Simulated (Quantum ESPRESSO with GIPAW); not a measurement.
# 43Ca shielding of CaF2 under strain

GIPAW runs (PBEsol, plane-wave PAW from pslibrary 1.0.0 recipes, cutoffs 55 and 330 Ry, one 5×5×3 mesh for all shielding runs; Quantum ESPRESSO with GIPAW, a patched development version; no spin-orbit coupling, no macroscopic shape term) on CaF2, space group Pmc2_1 before straining. The cell below is strained equally along all axes, and the atoms are relaxed in pw.x at each strain, zero included.

```
Ca F
1.0
     3.53250    0.00000    0.00000
     0.00000    4.16744    0.00000
     0.00000    0.00000    5.97778
Ca F
2 4
Direct
  0.00000 0.85622 0.20265
  0.00000 0.14378 0.70265
  0.50000 0.91821 0.47852
  0.00000 0.36838 0.35183
  0.00000 0.63162 0.85183
  0.50000 0.08179 0.97852
```

The cell is a computed entry of the Materials Project; it need not be the form that is stable at ambient conditions.

The bonds are those of Ca (atom 1; CaF7). One row is withheld.

| strain (%) | mean bond (Å) | σ_iso Ca (ppm) | σ_iso F(1) (ppm) | σ_iso F(2) (ppm) | span Ca (ppm) |
| --- | --- | --- | --- | --- | --- |
| -2 | 2.3137 | 1086.35 | 196.92 | 154.43 | 57.3 |
| -1.5 | 2.3246 | 1091.64 | 198.97 | 157.43 | 56.4 |
| -1 | 2.3356 | 1096.85 | 201.04 | 160.35 | 55.6 |
| 0 | 2.3580 | 1106.97 | 205.41 | 165.85 | 54.1 |
| +0.5 | 2.3689 | ? | ? | ? | ? |
| +1 | 2.3798 | 1116.50 | 209.07 | 171.46 | 52.5 |
| +2 | 2.4022 | 1125.68 | 212.90 | 176.71 | 51.0 |

**Task.** Fit σ_iso of Ca against strain, judge whether a straight line is enough, and predict the withheld row at +0.5 %.

1. With n = 6: Σx = -1.500, Σy = 6623.99, Σx² = 12.2500, Σxy = -1539.150.

2. Slope b = (nΣxy − ΣxΣy)/(nΣx² − (Σx)²) = 9.84 ppm per %, intercept a = (Σy − bΣx)/n = 1106.46 ppm.

3. Residuals (run less line), in the order of the table: -0.43, -0.06, +0.23, +0.51, +0.20, -0.46 ppm. They bend in one sense; the largest is 1.3 % of the range of σ, so a line serves for most purposes and a parabola takes up the rest: σ = 1106.93 + 9.834 x − 0.231 x², with residuals of 0.04 ppm or less.

4. At +0.5 % (inside the fitted range) the line gives 1111.38 ppm and the parabola 1111.79 ppm.

5. The run gives:

| strain (%) | mean bond (Å) | σ_iso Ca (ppm) | σ_iso F(1) (ppm) | σ_iso F(2) (ppm) | span Ca (ppm) |
| --- | --- | --- | --- | --- | --- |
| +0.5 | 2.3689 | 1111.81 | 207.25 | 168.77 | 53.0 |

Prediction less run: the line misses by -0.43 ppm, the parabola by -0.02 ppm. By the parabola, a strain of +1 % changes σ of Ca by +9.60 ppm and one of −1 % by -10.06 ppm; the mean slope is +9.84 ppm per %, or 4.4 ppm for 0.01 Å of mean bond length. The shift moves the opposite way, scaled by the slope of a reference line. Over the table σ of F(1) goes from 196.92 to 212.90 ppm. Over the table σ of F(2) goes from 154.43 to 176.71 ppm. Zero strain is the database's lattice with relaxed atoms, not this functional's rest cell, and neither cutoff nor mesh was tested for the slopes. The omitted shape term, common to all sites, changes with strain too. This build of gipaw.x prints that it is not audited and that its numbers are no references by themselves. The relaxations ran on cheaper settings and stop at small residual forces, which adds noise that small residuals can't be told from. 43Ca is quadrupolar, so a real line also moves with the field gradient, which is not computed here.

Measured cost of this study's runs, whether or not they are used above (PBEsol, CaF2, 6 atoms, k-mesh 5×5×3, cutoff 55 Ry), all on 4 MPI ranks of Arm Neoverse V2, shared host:

| program | run | runs | wall time |
| --- | --- | --- | --- |
| Quantum ESPRESSO's pw.x | SCF | 7 | 24 to 30 s each |
| Quantum ESPRESSO's gipaw.x | NMR shieldings | 7 | 2.8 to 3.7 min each |

Each time is that of one step. Some steps read the files of earlier runs, which need not all be listed here.

[Banner, clock, file and message-heading lines were taken out of the pw.x and gipaw.x logs.]

[Logs are printed without paths, hosts, clocks, repeated set-up lines and the standing remarks that a program may print on its own settings, such as how far it seeks lower states.]

[Hosts, paths, dates, database ids (printed as entryN), source tags and the programs' standing remarks are cut or masked in the printed files.]

[This study's Quantum ESPRESSO runs used a patched development version (8.0dev).]
